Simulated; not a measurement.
**YbH3 (Fm-3m): phonons and vibrational spectra**

Aim: the phonons of YbH3 (Fm-3m) at a cell relaxed beforehand at this level. After the zone centre comes a 4×4×4 q mesh on a 16×16×16 k mesh.

Program: an electronic-structure code. Level of theory: DFT PBE, scalar-relativistic, plane waves, PAW. Results are calculated unless marked as measured.

## Step 1: The starting structure

Symmetry: Fm-3m, No. 225, cubic system. The conventional cell has a = 5.073 Å, b = 5.073 Å, c = 5.073 Å, α = 90.00°, β = 90.00°, γ = 90.00°. Nearest to Yb lie 14 H at 2.20 to 2.54 Å. Nearest to H lie 4 H at 2.20 Å and 4 Yb at 2.20 Å. Nearest to H lie 8 H at 2.20 Å and 6 Yb at 2.54 Å. Farther neighbours are not listed.

## Step 2: Linear response at the zone centre

The cell comes from relaxations at this level that are not shown. The zone centre comes first: it holds the modes that light can see, as far as symmetry allows. No field response is asked, since the mesh shows no gap.

input.yaml

```yaml
crystal:
  lattice:
    - [0.0, 2.5362794435, 2.5362794435]
    - [2.5362794435, 0.0, 2.5362794435]
    - [2.5362794435, 2.5362794435, 0.0]
  atoms:
    - { symbol: Yb, position: [0.0, 0.0, 0.0] }
    - { symbol: H, position: [0.75, 0.75, 0.75] }
    - { symbol: H, position: [0.25, 0.25, 0.25] }
    - { symbol: H, position: [0.5, 0.5, 0.5] }
kpoints:
  mp_grid: { grid: [16, 16, 16] }
hamiltonian:
  xc: pbe
scf:
  occupations: { method: methfessel_paxton, width: 0.2 }
output:
  eigenvalues: true
phonons:
  method: dfpt
```

The run is started by

```
dft run input.yaml --threads 8 --pin off --max-ram 14336MiB --backend cpu --events-out ev --progress --plain --runs-dir out
```

Numbers of over 12 decimals in the logs are rounded to 6 here.

Log:

```text
zone centre: on kpoints.mp_grid the ground state, and the responses unless they are solved on pairs of k-points, stand on 349 of the mesh's 4096 k-points, reduced under 8 symmetry operations, with k and −k counted as one. Each operation leaves every solved displacement unchanged or reverses it
Engine: dft, x86_64-unknown-linux-gnu
Pseudopotentials: kind: paw
Pseudopotential: Yb, paw, valence charge 24, recommended cutoff 420 eV (normal), Yb.paw
Pseudopotential: H, paw, valence charge 1, recommended cutoff 420 eV (normal), H.paw
Functional definition: PBE
  parameter kappa = 0.804
  parameter beta = 0.066725
  exchange = pbe_x(kappa = kappa, mu = beta*pi^2/3)
  correlation = pbe_c(beta = beta)
Crystal: 4 atoms, lattice volume = 32.630 Å³
Basis set: ecut = 420 eV, 609 PW (Γ), exchange–correlation on 48×48×48 points (8 copies of the dense FFT grid, shifted against one another)
Bands: 18, of which v1, the nominal top of the filled ones, is band 14 counted from 1 (13 counted from 0)
Symmetry: 48 space group operations
k-points: 349 of 4096 (irreducible under 8 space group operations, time reversal used)
Non-local potential: Yb, projectors of the file, l = 0: 3, l = 1: 2, l = 2: 2, l = 3: 3
Non-local potential: H, projectors of the file, l = 0: 2, l = 1: 1
PAW form: soft (Blöchl's): semilocal exchange-correlation on the pseudo side does not see the compensation charge
PAW one-centre angular grid: Yb, 590 points (default); XC on 64 Gauss nodes
PAW one-centre angular grid: H, 110 points (default); XC on 64 Gauss nodes
Initial density: superposition of atomic densities (chi_scale 0.1, normalization cell)
Initial wavefunctions: pseudopotential atomic-orbital guess
Functional: x = pbe(κ = 0.804, μ = 0.219515), c = pbe(β = 0.066725)
SCF iter   1: F=—  HF=-13845.807444 eV  |F-HF|=—  |Δ(HF+E_count)|=         —  Δρ=1.77e-1  dr2=9.62e0  ethr=3.10e-3  ⟨swp⟩=4.9  Hψ=29703  notcnv=0
preconditioner: auto → Kerker (q_TF=auto, 2.644 Å⁻¹)  [metal: Δε(μ)=0.005 eV  Ē_g=10.947 eV  σ=0.200 eV  W_gap=0.02  n_scr=14 (ndim 8)  ℏωp=32.5 eV  f_vac=0.000  D(μ)=15.70/eV (n_scr^D=458)]
SCF iter   2: F=—  HF=-13844.632908 eV  |F-HF|=—  |Δ(HF+E_count)|=    1.17e0  S|Δr|=    0.00e0  Δρ=8.90e-2  dr2=2.64e0  ethr=3.10e-3  ⟨swp⟩=3.0  Hψ=14098  notcnv=0
SCF iter   3: F=—  HF=-13844.160594 eV  |F-HF|=—  |Δ(HF+E_count)|=   4.72e-1  S|Δr|=    0.00e0  Δρ=1.73e-2  dr2=1.14e-1  ethr=3.10e-3  ⟨swp⟩=2.4  Hψ=12696  notcnv=0  defer=9
SCF iter   4: F=—  HF=-13844.150302 eV  |F-HF|=—  |Δ(HF+E_count)|=   1.03e-2  S|Δr|=    0.00e0  Δρ=7.98e-3  dr2=8.24e-3  ethr=4.24e-4  ⟨swp⟩=2.3  Hψ=12678  notcnv=0  defer=12
SCF iter   5: F=—  HF=-13844.159411 eV  |F-HF|=—  |Δ(HF+E_count)|=   9.11e-3  S|Δr|=    0.00e0  Δρ=2.83e-3  dr2=1.46e-3  ethr=3.05e-5  ⟨swp⟩=2.0  Hψ=10699  notcnv=0  defer=18
SCF iter   6: F=—  HF=-13844.158849 eV  |F-HF|=—  |Δ(HF+E_count)|=   5.61e-4  S|Δr|=    0.00e0  Δρ=6.32e-4  dr2=7.57e-5  ethr=5.42e-6  ⟨swp⟩=2.0  Hψ=10953  notcnv=0  defer=18
SCF iter   7: F=—  HF=-13844.158941 eV  |F-HF|=—  |Δ(HF+E_count)|=   9.18e-5  S|Δr|=    0.00e0  Δρ=4.49e-4  dr2=5.59e-5  ethr=2.80e-7  ⟨swp⟩=2.8  Hψ=11598  notcnv=0  defer=18
SCF iter   8: F=—  HF=-13844.158932 eV  |F-HF|=—  |Δ(HF+E_count)|=   9.04e-6  S|Δr|=    0.00e0  Δρ=9.63e-5  dr2=2.52e-6  ethr=2.07e-7  ⟨swp⟩=2.3  Hψ=10009  notcnv=0  defer=18
SCF iter   9: F=—  HF=-13844.158932 eV  |F-HF|=—  |Δ(HF+E_count)|=   4.16e-7  S|Δr|=    0.00e0  Δρ=3.40e-5  dr2=3.21e-7  ethr=9.33e-9  ⟨swp⟩=2.8  Hψ=11941  notcnv=0  defer=18
SCF iter  10: F=—  HF=-13844.158932 eV  |F-HF|=—  |Δ(HF+E_count)|=   3.97e-8  S|Δr|=    0.00e0  Δρ=2.88e-6  dr2=1.44e-9  ethr=1.19e-9  ⟨swp⟩=2.1  Hψ=9513  notcnv=0  defer=18
SCF iter  11: F=—  HF=-13844.158932 eV  |F-HF|=—  |Δ(HF+E_count)|=  7.40e-10  S|Δr|=    0.00e0  Δρ=5.48e-7  dr2=6.30e-11  ethr=5.35e-12  ⟨swp⟩=2.3  Hψ=11545  notcnv=0  defer=18
SCF iter  12: F=-13844.158932 eV  HF=-13844.158932 eV  |F-HF|=5.46e-12  |Δ(HF+E_count)|=  2.18e-11  S|Δr|=    0.00e0  Δρ=7.11e-8  dr2=1.05e-12  ethr=1.00e-12  ⟨swp⟩=8.8  Hψ=39937  notcnv=0
the search or the solves at the SCF's close seem to have found levels that the self-consistency loop had missed (the run counts 1). By its estimate they hold under 1e-12 electrons; where the run keeps them, the occupations were computed again with them
SCF 1 converged in 12 iterations: F = -13844.158932 eV  dr2 = 1.05e-12
  greatest PAW one-centre occupation: 1.008 electrons in one spin orbital (limit 2), on the Yb atom at site 0 (counted from 0), in its partial waves of l = 3
DFPT response loops at Γ: preconditioner auto → Kerker (q_TF=auto, 2.644 Å⁻¹) (partly filled bands, converged f_vac=0.000); β = 1.00, the filter's whole step (`scf.mixing.beta` (0.50) is not read by the response loops under this deck's `scf.mixing.preconditioner`; to damp them name `kerker` or `kerker_dos`, under which they read `scf.mixing.beta`, and type it under 1.00, their step now; both keys bind the ground state too); Broyden in place of MSR1
SCF converged after 12 iterations
Stability not checked: this state was not tested for a lower state beside it, because cold or Methfessel-Paxton smearing, or corrected tetrahedra, fill the levels in a way that the test cannot read (fill_not_monotonic; see scf.lower_state_search)
Free energy (F): -13844.158932 eV
Harris-Foulkes:  -13844.158932 eV  (|F-HF|=5.46e-12)
Internal energy: -13844.264536 eV  (E = F + TS)
E sigma→0 (E₀):  -13844.185333 eV
Entropy (-TS):   0.105603 eV (26.401 meV/atom)
Fermi energy:    12.003091 eV
--- Per-component energies (eV) ---
  E_band       = 57.900438
  E_kinetic    = 405.864373
  E_local      = -5799.506571  (includes V_loc(G=0)·N_el)
  E_nonlocal   = 532.401672
  E_hartree    = 2515.592765
  E_xc         = -196.136294
  E_vxc        = -246.064763  (∫ρ·V_xc dr)
  E_paw        = -7343.414610  (= ΣΔE_a)
  E_vpaw       = 134.023868  (= ΣTr[D̂ρ^β])
  E_aug_tail   = -0.003638  (compensation charges beyond the density's cutoff)
  E_ewald      = -3959.062233
  E_smearing   = 0.105603  (= −TS)
  E_closure    = -0.000000  (closes the sum)
  Σ components = -13844.158932   (vs F -13844.158932, Δ=0.00e0)
--- Band table (eV; the first three rows and the last of 349) ---
  k-point 0: bands = [... 10 lower, 11.7809, 11.7809, 13.4745, 14.7887, 15.1698, 15.1698, 15.1698, 18.0880]
  k-point 1: bands = [... 10 lower, 11.7748, 11.7810, 13.1303, 14.6729, 15.2231, 15.2231, 15.6974, 17.9817]
  k-point 2: bands = [... 10 lower, 11.7588, 11.7815, 12.6075, 14.3741, 15.3546, 15.3546, 16.7834, 17.7546]
  k-point 348: bands = [... 10 lower, 11.7522, 11.7664, 11.7849, 11.7849, 15.0570, 20.1137, 20.1137, 20.1999]
--- Phonons (Γ-DFPT): 3 representative perturbations + reference, on 349 of 4096 k-points (Σ response iterations 9) ---
  k mesh reduced under 8 symmetry operations, with k and −k counted as one. Each operation leaves every solved displacement unchanged or reverses it
  ASR residual: 7.036e-6 → 0.000e0 eV/Å²; symmetrization residual: 1.286e-7 eV/Å²
  ASR residual per site (eV/Å²): 7.04e-6 5.66e-6 5.66e-6 1.67e-6
  Γ frequencies (cm⁻¹): 0.00 0.00 0.00 530.19 530.19 530.19 1028.71 1028.71 1028.71 1104.48 1104.48 1104.48
  non-analytic LO–TO correction: not included (Born effective charges unavailable; polar crystals: no LO–TO splitting at Γ)
```

Wall time 12 s (8 threads of Intel Xeon Platinum 8259CL at 2.50GHz (Skylake/Cascade Lake), shared host); peak memory 0.96 GiB; 77 s of CPU time.

This step gave:

| Item | Value |
| --- | --- |
| volume per atom | 8.158 Å³ |
| gap on the k-mesh | 0 eV |
| sum-rule residual before enforcement | 7.04e-6 eV/Å² |
| point group | m-3m |
| highest optical mode at the zone centre (no LO-TO term) | 1104 cm⁻¹ |
| lowest optical zone-centre mode | 530.2 cm⁻¹ |

Patterns of degenerate modes are one choice out of their space. Modes at Γ, with each element's share of the kinetic energy:

```
mode  frequency (cm⁻¹)  symmetry  Yb %  H %
   1               0.0  acoustic    98    2
   2               0.0  acoustic    98    2
   3               0.0  acoustic    98    2
   4             530.2       T1u     1   99
   5             530.2       T1u     1   99
   6             530.2       T1u     1   99
   7            1028.7       T1u     1   99
   8            1028.7       T1u     1   99
   9            1028.7       T1u     1   99
  10            1104.5       T2g     0  100
  11            1104.5       T2g     0  100
  12            1104.5       T2g     0  100
```

Displacements in mode 6 (530.2 cm⁻¹), the largest set to 1:
```
Yb1  0.00  0.00 -0.01
H2   0.00  0.00  0.20
H3   0.00  0.00  0.20
H4   0.00  0.00  1.00
```

Displacements in mode 12 (1104.5 cm⁻¹), the largest set to 1:
```
Yb1  0.00  0.00  0.00
H2   1.00 -0.07 -0.07
H3  -1.00  0.07  0.07
H4   0.00  0.00  0.00
```

Before it was imposed, the acoustic sum rule was missed by 7.0e-6 eV/Å². Small misses are needed for a sound result but don't prove that mesh and cutoff are converged. The lowest optical mode is real, 530 cm⁻¹.

(Continued in part 2 of 2.)

[Logs are printed without paths, hosts, clocks, repeated set-up lines and the standing remarks that a program may print on its own settings, such as how far it seeks lower states.]

[Hosts, paths, dates, database ids (printed as entryN), source tags and the programs' standing remarks are cut or masked in the printed files.]
